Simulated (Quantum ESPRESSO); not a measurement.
# NaNiO2: which magnetic order is lowest, part 2 of 3

Wanted: the moments of NaNiO2 and the energy of each order that was tried.

Quantum ESPRESSO 7.5; PBE with U = 6 eV on Ni d (ortho-atomic projectors); plane waves with GBRV 1.5 PBE potentials, no spin-orbit coupling.

So far, absolute magnetization (μB): step 2 (run 1, typed as ferro +) 1.54.

### Step 3. Start 2: antiferro q=(1/2,1/2,0) +−

This order needs a doubled cell of 8 atoms. The wavevector q is in fractions of the reciprocal vectors of the crystal's primitive cell, as the cells of these inputs are built from it; moments change sign between cells as cos(2π q·R).

pw.in

```
&CONTROL
  calculation = 'scf'
  prefix = 'pwscf'
  outdir = './tmp'
  pseudo_dir = './pseudo'
  disk_io = 'nowf'
/
&SYSTEM
  ibrav = 0
  celldm(1) = 8
  nat = 8
  ntyp = 4
  ecutwfc = 40
  ecutrho = 280
  nbnd = 51
  occupations = 'smearing'
  smearing = 'fd'
  degauss = 0.00367493
  nspin = 2
  starting_magnetization(1) = 0
  starting_magnetization(2) = 0.1111
  starting_magnetization(3) = -0.1111
  starting_magnetization(4) = 0
/
&ELECTRONS
  conv_thr = 1.6d-08
  electron_maxstep = 150
  mixing_beta = 0.3
/
ATOMIC_SPECIES
Na     22.9898 na_pbe_v1.5.uspp.F.UPF
Ni1    58.6934 ni_pbe_v1.4.uspp.F.UPF
Ni2    58.6934 ni_pbe_v1.4.uspp.F.UPF
O      15.9990 o_pbe_v1.2.uspp.F.UPF
CELL_PARAMETERS alat
   1.2590300305319   -0.6755770895537    0.0000000000000
   1.2590300305319    0.0000000000000    0.0000000000000
  -0.4624299811257    0.0000000000000    1.2368251669807
ATOMIC_POSITIONS crystal
Na      0.0000000000    0.5000000000    0.5000000000
Na      0.5000000000    0.5000000000    0.5000000000
Ni1     0.0000000000    0.0000000000    0.0000000000
Ni2     0.5000000000    0.0000000000    0.0000000000
O       0.0000000000    0.2780000000    0.7950000000
O       0.5000000000    0.2780000000    0.7950000000
O       0.0000000000    0.7220000000    0.2050000000
O       0.5000000000    0.7220000000    0.2050000000
K_POINTS automatic
5 10 4 0 0 0
HUBBARD {ortho-atomic}
U Ni1-3d 6.0000
U Ni2-3d 6.0000
```

On the command line:

```sh
> OMP_NUM_THREADS=1 mpirun -n 4 pw.x -nk 4 -in pw.in > pw.out
```

Output:

```text
[banner, memory and clock lines left out]
Program PWSCF v.7.5 starts

     Message from routine setup:
     using ibrav=0 with symmetry is DISCOURAGED, use correct ibrav instead

     bravais-lattice index     =            0
     lattice parameter (alat)  =       8.0000  a.u.
     unit-cell volume          =     538.6284 (a.u.)^3
     number of atoms/cell      =            8
     number of atomic types    =            4
     number of electrons       =        78.00
     number of Kohn-Sham states=           51
     kinetic-energy cutoff     =      40.0000  Ry
     charge density cutoff     =     280.0000  Ry
     scf convergence threshold =      1.6E-08
     mixing beta               =       0.3000
     number of iterations used =            8  plain     mixing
     Exchange-correlation= SLA  PW   PBE  PBE
                           (   1   4   3   4   0   0   0)
     Hubbard projectors: ortho-atomic
     Hubbard parameters of DFT+U (Dudarev formulation) in eV:
     U(Ni1-3d) =  6.0000
     U(Ni2-3d) =  6.0000

     Internal variables: lda_plus_u =T, lda_plus_u_kind = 0

     Internal variables: orbital_resolved =F, hub_pot_fix =F, apply_U = F

     celldm(1)=   8.000000  celldm(2)=   0.000000  celldm(3)=   0.000000
     celldm(4)=   0.000000  celldm(5)=   0.000000  celldm(6)=   0.000000

     crystal axes: (cart. coord. in units of alat)
               a(1) = (   1.259030  -0.675577   0.000000 )
               a(2) = (   1.259030   0.000000   0.000000 )
               a(3) = (  -0.462430   0.000000   1.236825 )

     reciprocal axes: (cart. coord. in units 2 pi/alat)
               b(1) = (  0.000000 -1.480216  0.000000 )
               b(2) = (  0.794262  1.480216  0.296962 )
               b(3) = ( -0.000000  0.000000  0.808522 )

     PseudoPot. # 1 for Na read from file:
     na_pbe_v1.5.uspp.F.UPF
     Pseudo is Ultrasoft, Zval =  9.0

     PseudoPot. # 2 for Ni read from file:
     ni_pbe_v1.4.uspp.F.UPF
     Pseudo is Ultrasoft + core correction, Zval = 18.0

     PseudoPot. # 3 for Ni read from file:
     ni_pbe_v1.4.uspp.F.UPF
     Pseudo is Ultrasoft + core correction, Zval = 18.0

     PseudoPot. # 4 for O  read from file:
     o_pbe_v1.2.uspp.F.UPF
     Pseudo is Ultrasoft + core correction, Zval =  6.0

     atomic species   valence    mass     pseudopotential
     Na                9.00    22.98980     Na( 1.00)
     Ni1              18.00    58.69340     Ni( 1.00)
     Ni2              18.00    58.69340     Ni( 1.00)
     O                 6.00    15.99900     O ( 1.00)

     Starting magnetic structure
     atomic species   magnetization
     Na              0.000
     Ni1             0.111
     Ni2            -0.111
     O               0.000

      4 Sym. Ops., with inversion, found

   Cartesian axes

     site n.     atom                  positions (alat units)
         1        Na     tau(   1) = (   0.3983000   0.0000000   0.6184126  )
         2        Na     tau(   2) = (   1.0278150  -0.3377885   0.6184126  )
         3        Ni1    tau(   3) = (   0.0000000   0.0000000   0.0000000  )
         4        Ni2    tau(   4) = (   0.6295150  -0.3377885   0.0000000  )
         5        O      tau(   5) = (  -0.0176215   0.0000000   0.9832760  )
         6        O      tau(   6) = (   0.6118935  -0.3377885   0.9832760  )
         7        O      tau(   7) = (   0.8142215   0.0000000   0.2535492  )
         8        O      tau(   8) = (   1.4437366  -0.3377885   0.2535492  )

     number of k points=    66  Fermi-Dirac smearing, width (Ry)=  0.0037
                       cart. coord. in units 2pi/alat
        k(    1) = (   0.0000000   0.0000000   0.0000000), wk =   0.0050000
        k(    2) = (   0.0000000   0.0000000   0.2021304), wk =   0.0100000
        k(    3) = (   0.0000000   0.0000000  -0.4042609), wk =   0.0050000
        k(    4) = (   0.0794262   0.1480216   0.0296962), wk =   0.0200000
        k(    5) = (   0.0794262   0.1480216   0.2318267), wk =   0.0200000
        [... 61 further k-points ...]

     Dense  grid:    42695 G-vectors     FFT dimensions: (  64,  54,  60)

     Smooth grid:    18387 G-vectors     FFT dimensions: (  48,  45,  45)

     Check: negative core charge=   -0.000009
     Generating pointlists ...
     new r_m :   0.2232 (alat units)  1.7858 (a.u.) for type    1
     new r_m :   0.1902 (alat units)  1.5212 (a.u.) for type    2
     new r_m :   0.1902 (alat units)  1.5212 (a.u.) for type    3
     new r_m :   0.1902 (alat units)  1.5212 (a.u.) for type    4

     Initial potential from superposition of free atoms

     starting charge      73.9874, renormalised to      78.0000

     STARTING HUBBARD OCCUPATIONS:

     =================== HUBBARD OCCUPATIONS ===================
     ------------------------ ATOM    3 ------------------------
     Tr[ns(  3)] (up, down, total) =   5.00000  3.00000  8.00000
     Atomic magnetic moment for atom   3 =   2.00000
     [... lines left out ...]
     ------------------------ ATOM    4 ------------------------
     Tr[ns(  4)] (up, down, total) =   3.00000  5.00000  8.00000
     Atomic magnetic moment for atom   4 =  -2.00000
     [... lines left out ...]
     Number of occupied Hubbard levels =   16.0000

     Atomic wfc used for Hubbard projectors are orthogonalized

     Starting wfcs are   52 randomized atomic wfcs

     Self-consistent Calculation

     iteration #  1     ecut=    40.00 Ry     beta= 0.30
     Davidson diagonalization with overlap
     ethr =  1.00E-02,  avg # of iterations =  5.7

     =================== HUBBARD OCCUPATIONS ===================
     ------------------------ ATOM    3 ------------------------
     Tr[ns(  3)] (up, down, total) =   4.62868  1.51900  6.14768
     Atomic magnetic moment for atom   3 =   3.10969
     [... lines left out ...]
     ------------------------ ATOM    4 ------------------------
     Tr[ns(  4)] (up, down, total) =   1.51847  4.62831  6.14677
     Atomic magnetic moment for atom   4 =  -3.10984
     [... lines left out ...]
     Number of occupied Hubbard levels =   12.2945

     total energy              =   -1000.91521629 Ry
     estimated scf accuracy    <      20.63606073 Ry

     total magnetization       =    -0.00 Bohr mag/cell
     absolute magnetization    =     6.46 Bohr mag/cell

     iteration #  2     ecut=    40.00 Ry     beta= 0.30
     Davidson diagonalization with overlap
     ethr =  1.00E-02,  avg # of iterations =  3.0

     total energy              =   -1004.37328869 Ry
     estimated scf accuracy    <      12.77374646 Ry

     total magnetization       =    -0.00 Bohr mag/cell
     absolute magnetization    =     1.27 Bohr mag/cell

     [... further iterations left out ...]

     iteration # 21     ecut=    40.00 Ry     beta= 0.30
     Davidson diagonalization with overlap
     ethr =  1.16E-10,  avg # of iterations =  1.9

     total energy              =   -1006.17485869 Ry
     estimated scf accuracy    <       0.00000004 Ry

     total magnetization       =     0.00 Bohr mag/cell
     absolute magnetization    =     3.40 Bohr mag/cell

     iteration # 22     ecut=    40.00 Ry     beta= 0.30
     Davidson diagonalization with overlap
     ethr =  4.73E-11,  avg # of iterations =  1.1

     Magnetic moment per site  (integrated on atomic sphere of radius R)
     atom   1 (R=0.223)  charge=  7.9747  magn=  0.0002
     atom   2 (R=0.223)  charge=  7.9747  magn= -0.0002
     atom   3 (R=0.190)  charge= 15.2716  magn=  1.1686
     atom   4 (R=0.190)  charge= 15.2716  magn= -1.1685
     atom   5 (R=0.190)  charge=  5.3315  magn=  0.2053
     atom   6 (R=0.190)  charge=  5.3315  magn= -0.2054
     atom   7 (R=0.190)  charge=  5.3315  magn=  0.2053
     atom   8 (R=0.190)  charge=  5.3315  magn= -0.2054

     End of self-consistent calculation

     =================== HUBBARD OCCUPATIONS ===================
     ------------------------ ATOM    3 ------------------------
     Tr[ns(  3)] (up, down, total) =   4.68313  3.48158  8.16470
     Atomic magnetic moment for atom   3 =   1.20155
     [... lines left out ...]
     ------------------------ ATOM    4 ------------------------
     Tr[ns(  4)] (up, down, total) =   3.48163  4.68305  8.16468
     Atomic magnetic moment for atom   4 =  -1.20142
     [... lines left out ...]
     Number of occupied Hubbard levels =   16.3294

     Number of k-points >= 100: set verbosity='high' to print the bands.

     the Fermi energy is     8.6849 ev

!    total energy              =   -1006.17485887 Ry
     estimated scf accuracy    <       0.00000002 Ry
     smearing contrib. (-TS)   =      -0.00008941 Ry
     internal energy E=F+TS    =   -1006.17476946 Ry

     The total energy is F=E-TS. E is the sum of the following terms:
     one-electron contribution =    -690.58883714 Ry
     hartree contribution      =     382.99287417 Ry
     xc contribution           =    -129.11594126 Ry
     ewald contribution        =    -569.73519448 Ry
     Hubbard energy            =       0.27232927 Ry

     total magnetization       =     0.00 Bohr mag/cell
     absolute magnetization    =     3.40 Bohr mag/cell

     convergence has been achieved in  22 iterations
```

Run time: 2.6 min. Hardware: 4 MPI ranks of Intel Xeon Platinum 8488C (Sapphire Rapids), shared host; peak memory 0.85 GiB.

Spin moment in the atom's sphere by atom:

```tsv
atom	spin moment in the atom's sphere (μB)
Na1	0.00
Na2	0.00
Ni3	1.17
Ni4	-1.17
O5	0.21
O6	-0.21
O7	0.21
O8	-0.21
```

Numbers from this step:

- smearing term TS: 0.001217 eV
- magnetization: 0 μB
- absolute magnetization: 3.399 μB
- final state: antiferromagnetic

### Step 4. Start 3: antiferro q=(0,0,1/2) +−

This order needs a doubled cell of 8 atoms.

pw.in

```
&CONTROL
  calculation = 'scf'
  prefix = 'pwscf'
  outdir = './tmp'
  pseudo_dir = './pseudo'
  disk_io = 'nowf'
/
&SYSTEM
  ibrav = 0
  celldm(1) = 8
  nat = 8
  ntyp = 4
  ecutwfc = 40
  ecutrho = 280
  nbnd = 51
  occupations = 'smearing'
  smearing = 'fd'
  degauss = 0.00367493
  nspin = 2
  starting_magnetization(1) = 0
  starting_magnetization(2) = 0.1111
  starting_magnetization(3) = -0.1111
  starting_magnetization(4) = 0
/
&ELECTRONS
  conv_thr = 1.6d-08
  electron_maxstep = 150
  mixing_beta = 0.3
/
ATOMIC_SPECIES
Na     22.9898 na_pbe_v1.5.uspp.F.UPF
Ni1    58.6934 ni_pbe_v1.4.uspp.F.UPF
Ni2    58.6934 ni_pbe_v1.4.uspp.F.UPF
O      15.9990 o_pbe_v1.2.uspp.F.UPF
CELL_PARAMETERS alat
   0.6295150152660   -0.3377885447769    0.0000000000000
   0.6295150152660    0.3377885447769    0.0000000000000
  -0.9248599622513    0.0000000000000    2.4736503339615
ATOMIC_POSITIONS crystal
Na      0.5000000000    0.5000000000    0.2500000000
Na      0.5000000000    0.5000000000    0.7500000000
Ni1     0.0000000000    0.0000000000    0.0000000000
Ni2     0.0000000000    0.0000000000    0.5000000000
O       0.2780000000    0.2780000000    0.3975000000
O       0.2780000000    0.2780000000    0.8975000000
O       0.7220000000    0.7220000000    0.1025000000
O       0.7220000000    0.7220000000    0.6025000000
K_POINTS automatic
10 10 2 0 0 0
HUBBARD {ortho-atomic}
U Ni1-3d 6.0000
U Ni2-3d 6.0000
```

Output:

```text
     [... lines left out ...]
Program PWSCF v.7.5 starts
     [... lines left out ...]
     number of atoms/cell      =            8
     [... lines left out ...]
     number of electrons       =        78.00
     number of Kohn-Sham states=           51
     kinetic-energy cutoff     =      40.0000  Ry
     charge density cutoff     =     280.0000  Ry
     scf convergence threshold =      1.6E-08
     [... lines left out ...]
      4 Sym. Ops., with inversion, found
     [... lines left out ...]
     number of k points=    62  Fermi-Dirac smearing, width (Ry)=  0.0037
     [... lines left out ...]
     iteration # 26     ecut=    40.00 Ry     beta= 0.30
     [... lines left out ...]
     Magnetic moment per site  (integrated on atomic sphere of radius R)
     atom   1 (R=0.223)  charge=  7.9750  magn= -0.0000
     atom   2 (R=0.223)  charge=  7.9750  magn= -0.0000
     atom   3 (R=0.190)  charge= 15.2717  magn=  1.1607
     atom   4 (R=0.190)  charge= 15.2717  magn= -1.1605
     atom   5 (R=0.190)  charge=  5.3310  magn=  0.0911
     atom   6 (R=0.190)  charge=  5.3310  magn= -0.0911
     atom   7 (R=0.190)  charge=  5.3310  magn= -0.0911
     atom   8 (R=0.190)  charge=  5.3310  magn=  0.0911
     [... lines left out ...]
     Tr[ns(  3)] (up, down, total) =   4.67975  3.48518  8.16492
     [... lines left out ...]
     Tr[ns(  4)] (up, down, total) =   3.48525  4.67969  8.16493
     [... lines left out ...]
     the Fermi energy is     8.7848 ev
!    total energy              =   -1006.17402625 Ry
     estimated scf accuracy    <          5.2E-09 Ry
     smearing contrib. (-TS)   =      -0.00022746 Ry
     [... lines left out ...]
     total magnetization       =     0.00 Bohr mag/cell
     absolute magnetization    =     3.05 Bohr mag/cell
     convergence has been achieved in  26 iterations
```

Run time: 2.1 min. Hardware: 4 MPI ranks; peak memory 0.75 GiB.

Spin moment in the atom's sphere by atom:

```tsv
atom	spin moment in the atom's sphere (μB)
Na1	0.00
Na2	0.00
Ni3	1.16
Ni4	-1.16
O5	0.09
O6	-0.09
O7	-0.09
O8	0.09
```

This step gave:

```
smearing term TS       : 0.003095 eV
magnetization          : 0 μB
absolute magnetization : 3.053 μB
final state            : antiferromagnetic
```

(Part 2 of 3 ends here.)

[Logs and program files are shortened in this print: banners, set-up blocks, solver, clock and traceback lines can be left out without a mark of their own.]

[Logs are printed without paths, hosts, clocks, repeated set-up lines and the standing remarks that a program may print on its own settings, such as how far it seeks lower states.]

[Hosts, paths, dates, database ids (printed as entryN), source tags and the programs' standing remarks are cut or masked in the printed files.]

[Where a cell is said to come from a database of computed structures, the database is the Materials Project.]
